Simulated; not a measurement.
# Starting-point dependence of the GW gap of KNbO3 (P4mm)

How much of the starting functional survives in the G0W0 gap of KNbO3 (P4mm)?

Main program and level: unnamed code; G0W0 on several functionals, plane waves, PAW.

**1. The starting structure**

The structure is tetragonal, space group P4mm (No. 99). The conventional cell has a = 3.996 Å, b = 3.996 Å, c = 4.063 Å, α = 90.00°, β = 90.00°, γ = 90.00°. Nearest to K lie 12 O at 2.79 to 2.91 Å. Nb has 6 O at 1.85 to 2.21 Å nearest. O has 2 Nb at 1.85 to 2.21 Å and 4 K at 2.83 Å nearest. O has 2 Nb at 2.00 Å and 4 K at 2.79 to 2.91 Å nearest. Farther neighbours and most contacts between anions are not listed.

The cell and positions come from the Crystallography Open Database and are kept as given unless a step says otherwise. The default PAW set here is soft_2. Its files were made with PBE.

**2. G0W0 on LDA**

G0W0 replaces the xc potential by the self-energy, built once from these orbitals. Only a window of levels is corrected, while the sums run over the empty bands that the input names.

This step: G0W0 on LDA, plane waves, PAW.

Input file input.yaml:

```yaml
crystal:
  lattice:
    - [3.996, 0.0, 0.0]
    - [0.0, 3.996, 0.0]
    - [0.0, 0.0, 4.063]
  atoms:
    - { symbol: K, position: [0.0, 0.0, 0.018] }
    - { symbol: Nb, position: [0.5, 0.5, 0.5] }
    - { symbol: O, position: [0.5, 0.5, 0.044] }
    - { symbol: O, position: [0.5, 0.0, 0.54] }
    - { symbol: O, position: [0.0, 0.5, 0.54] }
kpoints:
  mp_grid: { grid: [4, 4, 4] }
hamiltonian:
  xc: lda
scf:
  occupations: { method: fixed }
gw:
  n_empty_bands: 513
  ecut_chi: 230.0
  qp_bands: [v2, c2]
  qp_kpoints: band_edges
  screening: { model: contour_deformation }
```

On the command line:

```bash
$ dft run input.yaml --threads 2 --pin off --max-ram 92160MiB --backend cuda --events-out ev --progress --plain --runs-dir out --devices 1 --max-vram 13GiB  # rebuilt from the run's record
```

Numbers of over 12 decimals in the logs are rounded to 6 here.

The program printed:

```text
GPUs: using 1 of 1 available (devices: 1).
Engine: dft, x86_64-unknown-linux-gnu
Pseudopotentials: kind: paw
Pseudopotential: K, paw, valence charge 9, recommended cutoff 420 eV (normal), K.paw
Pseudopotential: Nb, paw, valence charge 13, recommended cutoff 420 eV (normal), Nb.paw
Pseudopotential: O, paw, valence charge 6, recommended cutoff 420 eV (normal), O.paw
Functional definition: SPW92
  exchange = slater_x
  correlation = pw_c
device memory: the entry about to start is reckoned to put 0.7 GiB on a device that reports 37.4 GiB free (of which the cap on the GPU budget leaves the run 13.0 GiB)
GPU FFT provider: cuFFT
GPU libraries: cuBLAS 13.8.2, cuFFT 12.4.0, cuSOLVER 12.3.4
Crystal: 5 atoms, lattice volume = 64.878 Å³
Basis set: ecut = 420 eV, 1277 PW (Γ)
Bands: 25, of which v1, the nominal top of the filled ones, is band 20 counted from 1 (19 counted from 0)
Symmetry: 8 space group operations
Space group: P4mm (ITA 99), of the structure as read, at distance tolerance 4.0e-5 Å
k-points: 18 of 64 (time reversal used)
Non-local potential: K, projectors of the file, l = 0: 3, l = 1: 2, l = 2: 2
Non-local potential: Nb, projectors of the file, l = 0: 3, l = 1: 2, l = 2: 2, l = 3: 1
Non-local potential: O, projectors of the file, l = 0: 2, l = 1: 2, l = 2: 1
PAW form: soft (Blöchl's): semilocal exchange-correlation on the pseudo side does not see the compensation charge
PAW frozen core: K, regenerated for the run's functional, and the local potential with it (the file was generated under x = pbe(κ = 0.804, μ = 0.219515), c = pbe(β = 0.066725))
PAW frozen core: Nb, regenerated for the run's functional, and the local potential with it (the file was generated under x = pbe(κ = 0.804, μ = 0.219515), c = pbe(β = 0.066725))
PAW frozen core: O, regenerated for the run's functional, and the local potential with it (the file was generated under x = pbe(κ = 0.804, μ = 0.219515), c = pbe(β = 0.066725))
PAW one-centre angular grid: K, 110 points (default); XC on 64 Gauss nodes
PAW one-centre angular grid: Nb, 590 points (default); XC on 64 Gauss nodes
PAW one-centre angular grid: O, 110 points (default); XC on 64 Gauss nodes
Initial density: superposition of atomic densities (neutral atoms: chi_scale 0, normalization atom), corrected by the library's trained network
Initial wavefunctions: pseudopotential atomic-orbital guess
GPU buffer pool allocated for 21870 grid points (all kernels)
GPU transforms: local potential and band sums: pruned to the plane-wave sphere, on 27×27×27
Functional: x = slater, c = lda
SCF iter   1: F=—  HF=-7610.273586 eV  |F-HF|=—  |Δ(HF+E_count)|=         —  Δρ=1.85e-2  dr2=2.02e-1  ethr=1.77e-3  ⟨swp⟩=4.7  Hψ=1926  notcnv=0  defer=42
preconditioner: auto → Resta (q_TF=auto, 2.517 Å⁻¹)  ε∞=5.3  [insulator: Δε(μ)=1.238 eV  Ē_g=12.185 eV  n_scr=18 (ndim 8)  ℏωp=25.3 eV  f_vac=0.016  ε∞_Penn≈5.3]
SCF iter   2: F=—  HF=-7610.235402 eV  |F-HF|=—  |Δ(HF+E_count)|=   3.82e-2  Δρ=7.61e-3  dr2=2.90e-2  ethr=5.06e-4  ⟨swp⟩=2.0  Hψ=803  notcnv=0  defer=45
SCF iter   3: F=—  HF=-7610.229484 eV  |F-HF|=—  |Δ(HF+E_count)|=   5.92e-3  Δρ=2.91e-3  dr2=3.89e-3  ethr=7.26e-5  ⟨swp⟩=2.0  Hψ=660  notcnv=0  defer=49
SCF iter   4: F=—  HF=-7610.228313 eV  |F-HF|=—  |Δ(HF+E_count)|=   1.17e-3  Δρ=4.78e-4  dr2=1.39e-4  ethr=9.73e-6  ⟨swp⟩=2.4  Hψ=734  notcnv=0  defer=51
SCF iter   5: F=—  HF=-7610.228318 eV  |F-HF|=—  |Δ(HF+E_count)|=   4.80e-6  Δρ=4.15e-4  dr2=9.38e-5  ethr=3.47e-7  ⟨swp⟩=2.0  Hψ=707  notcnv=0  defer=23
SCF iter   6: F=—  HF=-7610.228301 eV  |F-HF|=—  |Δ(HF+E_count)|=   1.66e-5  Δρ=6.09e-5  dr2=2.59e-6  ethr=2.34e-7  ⟨swp⟩=2.0  Hψ=640  notcnv=0  defer=18
SCF iter   7: F=—  HF=-7610.228302 eV  |F-HF|=—  |Δ(HF+E_count)|=   8.12e-8  Δρ=1.82e-5  dr2=2.38e-7  ethr=6.46e-9  ⟨swp⟩=2.4  Hψ=685  notcnv=0  defer=18
SCF iter   8: F=-7610.228302 eV  HF=-7610.228302 eV  |F-HF|=7.41e-10  |Δ(HF+E_count)|=   1.55e-9  Δρ=3.81e-6  dr2=8.00e-9  ethr=2.50e-10  ⟨swp⟩=7.0  Hψ=1487  notcnv=0
SCF 1 converged in 8 iterations: F = -7610.228302 eV  dr2 = 8.00e-9
  greatest PAW one-centre occupation: 0.998 electrons in one spin orbital (limit 2), on the Nb atom at site 1 (counted from 0), in its partial waves of l = 0
device memory: the entry about to start is reckoned to put 0.7 GiB on a device that reports 37.3 GiB free (of which the cap on the GPU budget leaves the run 13.0 GiB)
NSCF: frozen V_eff on 18 k-points, pencils in batches of 32, up to order 100
the band table was solved once the SCF had ended and its energy, with any forces and stress, was formed, with the checks that follow a solve (1994 applications of the Hamiltonian). They found nothing against the state; the energy, forces and stress were not computed again (output.eigenvalues in the input reference)
device memory: the entry about to start is reckoned to put 3.5 GiB on a device that reports 37.2 GiB free (of which the cap on the GPU budget leaves the run 13.0 GiB)
NSCF: frozen V_eff on 18 k-points
G₀W₀ screening: q 1/18
[... further progress lines ...]
SCF converged after 8 iterations
Free energy (F): -7610.228302 eV
Harris-Foulkes:  -7610.228302 eV  (|F-HF|=7.41e-10)
Internal energy: -7610.228302 eV  (E = F + TS)
E sigma→0 (E₀):  -7610.228302 eV
Fermi energy:    7.943369 eV
--- Per-component energies (eV) ---
  E_band       = -238.344813
  E_kinetic    = 1169.771274
  E_local      = -2407.831273  (includes V_loc(G=0)·N_el)
  E_nonlocal   = 283.497757
  E_hartree    = 810.903033
  E_xc         = -525.398437
  E_vxc        = -656.443341  (∫ρ·V_xc dr)
  E_paw        = -4147.013416  (= ΣΔE_a)
  E_vpaw       = -249.152854  (= ΣTr[D̂ρ^β])
  E_aug_tail   = 0.007423  (compensation charges beyond the density's cutoff)
  E_ewald      = -2795.138623
  E_core_change = 0.973959  (= ΣΔE_core)
  E_smearing   = -0.000000  (= −TS)
  E_closure    = 0.000000  (closes the sum)
  Σ components = -7610.228302   (vs F -7610.228302, Δ=0.00e0)
--- Band table (eV; the first three rows and the last of 18) ---
  k-point 0: bands = [... 16 lower, 6.7506, 6.8863, 7.0799, 7.0799, 9.4457, 10.1128, 10.1128, 13.4693, ... 1 higher]
  k-point 1: bands = [... 16 lower, 6.2187, 6.5251, 7.1026, 7.1026, 9.5007, 11.1491, 11.1491, 13.4825, ... 1 higher]
  k-point 2: bands = [... 16 lower, 5.8582, 6.3168, 7.0922, 7.0922, 9.5575, 12.1661, 12.1661, 13.4927, ... 1 higher]
  k-point 17: bands = [... 16 lower, 4.0018, 7.7376, 7.7376, 7.9434, 13.1706, 13.1706, 13.1791, 16.3202, ... 1 higher]
--- G₀W₀: contour deformation, 7 samples at zero and on the imaginary axis and 2 off it, 64 q-points, 513 empty bands' worth ---
  eigenvalues of the whole cell's RPA ε∞ on this k-mesh (on a slab, of 1 + 4πα/V) = 5.0238, 6.1975, 6.1975; static W/v taken at q = 0 is 0.172190
  bands read: the sum over 533 bands ends inside a degenerate multiplet in 2 slots, whose members it reads at an even weight; the widest, k=0: bands 533 to 534 (counted from 1) at 1/2 each
  gw.qp_kpoints: band_edges: 8 of 18 stored k-points solved, in 1 pass; an edge of the gap read off the rows below is read off those points alone
    valence top: of the k-points left out ik 13 came nearest to being solved in a further pass, in band 20 (counted from 1, as in the quasiparticle table): it holds the edge there only if its correction is more favourable than any solved in that band by at least 0.525 eV; those differ by 0.047 eV
    conduction bottom: of the k-points left out ik 3 came nearest to being solved in a further pass, in band 21 (counted from 1, as in the quasiparticle table): it holds the edge there only if its correction is more favourable than any solved in that band by at least 0.705 eV; those differ by 0.082 eV
    ik  band        ε_KS         Σx   Σc(E_QP)       V_xc       Z   E_QP_lin       E_QP  E_QP is
     0    19      7.0799   -25.5188     4.2062   -20.8085  0.7104     6.5696     6.5758  root
     0    20      7.0799   -25.5188     4.2062   -20.8085  0.7104     6.5696     6.5758  root
     0    21      9.4457   -12.4832    -5.1031   -18.5014  0.7744    10.3747    10.3607  root
     0    22     10.1128   -13.4463    -4.7136   -19.0850  0.7665    11.0522    11.0377  root
     1    19      7.1026   -25.8711     4.2411   -21.1112  0.7137     6.5775     6.5839  root
     1    20      7.1026   -25.8711     4.2411   -21.1112  0.7137     6.5775     6.5839  root
     1    21      9.5007   -12.5713    -5.1439   -18.6334  0.7732    10.4331    10.4188  root
     1    22     11.1491   -14.2440    -5.0110   -20.2109  0.7486    12.1240    12.1050  root
     2    19      7.0922   -26.0032     4.2484   -21.2303  0.7155     6.5613     6.5677  root
     2    20      7.0922   -26.0032     4.2484   -21.2303  0.7155     6.5613     6.5677  root
     2    21      9.5575   -12.6670    -5.1864   -18.7747  0.7720    10.4932    10.4787  root
     2    22     12.1661   -14.9959    -5.5246   -21.5113  0.7258    13.1848    13.1568  root
     8    19      6.4695   -24.6283     4.5974   -19.4831  0.6916     5.9119     5.9217  root
     8    20      7.7014   -25.7779     4.3447   -20.9167  0.7104     7.1789     7.1849  root
     8    21     12.0900   -15.1296    -5.5645   -21.6121  0.7163    13.0345    13.0080  root
     8    22     12.1992   -15.0243    -5.5696   -21.5877  0.7248    13.2214    13.1930  root
    14    19      7.3782   -25.1753     4.4051   -20.2712  0.7033     6.8729     6.8792  root
    14    20      7.7202   -25.8224     4.3457   -20.9598  0.7105     7.1975     7.2034  root
    14    21     12.5139   -14.7091    -5.8459   -21.5516  0.7207    13.5410    13.5104  root
    14    22     12.5295   -14.6386    -5.9683   -21.5386  0.7114    13.4918    13.4612  root
    15    19      6.3374   -24.6282     4.5047   -19.5309  0.7001     5.7344     5.7449  root
    15    20      7.9084   -25.8395     4.3730   -20.9886  0.7073     7.4255     7.4306  root
    15    21     12.2038   -15.1541    -5.5000   -21.6212  0.7232    13.1972    13.1709  root
    15    22     12.2038   -15.1541    -5.5000   -21.6212  0.7232    13.1972    13.1709  root
    16    19      7.1772   -25.1343     4.3656   -20.2286  0.7075     6.6300     6.6372  root
    16    20      7.9254   -25.8822     4.3731   -21.0315  0.7074     7.4428     7.4479  root
    16    21     12.5987   -14.7852    -5.8560   -21.6237  0.7165    13.6098    13.5813  root
    16    22     12.5987   -14.7852    -5.8560   -21.6237  0.7165    13.6098    13.5813  root
    17    19      7.7376   -25.8655     4.3459   -21.0023  0.7106     7.2145     7.2204  root
    17    20      7.9434   -25.9252     4.3736   -21.0734  0.7075     7.4601     7.4652  root
    17    21     13.1706   -14.8364    -6.3457   -22.1718  0.7006    14.1974    14.1604  root
    17    22     13.1706   -14.8364    -6.3457   -22.1718  0.7006    14.1974    14.1604  root
```

Elapsed: 25 s, on 1 × NVIDIA H100 80GB HBM3 (shared by 6 runs) with 2 threads of AMD EPYC 7R13 (Zen 3), shared host; peak memory 2.1 GiB; 41 s of CPU time.

This step gave:

* bands summed: 533
* RPA ε∞ on this mesh (eigenvalues): 5.024, 6.198, 6.198
* plane waves in the screening matrix: 487
* q-points in the mesh: 64
* G0W0 gap on the mesh: 2.896 eV
* k of the valence top: -0.5, -0.5, -0.5
* k of the conduction bottom: 0, 0, 0
* starting gap on the mesh: 1.502 eV
* Z at the valence top: 0.7075
* Z at the conduction bottom: 0.7744
* least direct G0W0 gap on the computed points: 3.785 eV

The gap on the mesh goes from 1.50 eV to 2.90 eV, a correction of +1.39 eV. Between the two edge states, bare exchange in place of the xc potential would open the gap by 10.87 eV, and correlation takes back 9.48 eV.

(Part 1 of 2 ends here.)

[Paths, hosts, dates, memory and timing lines, banners, echoed tables and standing remarks are left out of the program output.]

[Logs are printed without paths, hosts, clocks, repeated set-up lines and the standing remarks that a program may print on its own settings, such as how far it seeks lower states.]

[Runs of the session that timed out or met a known fault of the program may be left out.]

[Cells called generated may have been cut or substituted from an entry of the Crystallography Open Database or the Materials Project.]

[Hosts, paths, dates, database ids (printed as entryN), source tags and the programs' standing remarks are cut or masked in the printed files.]
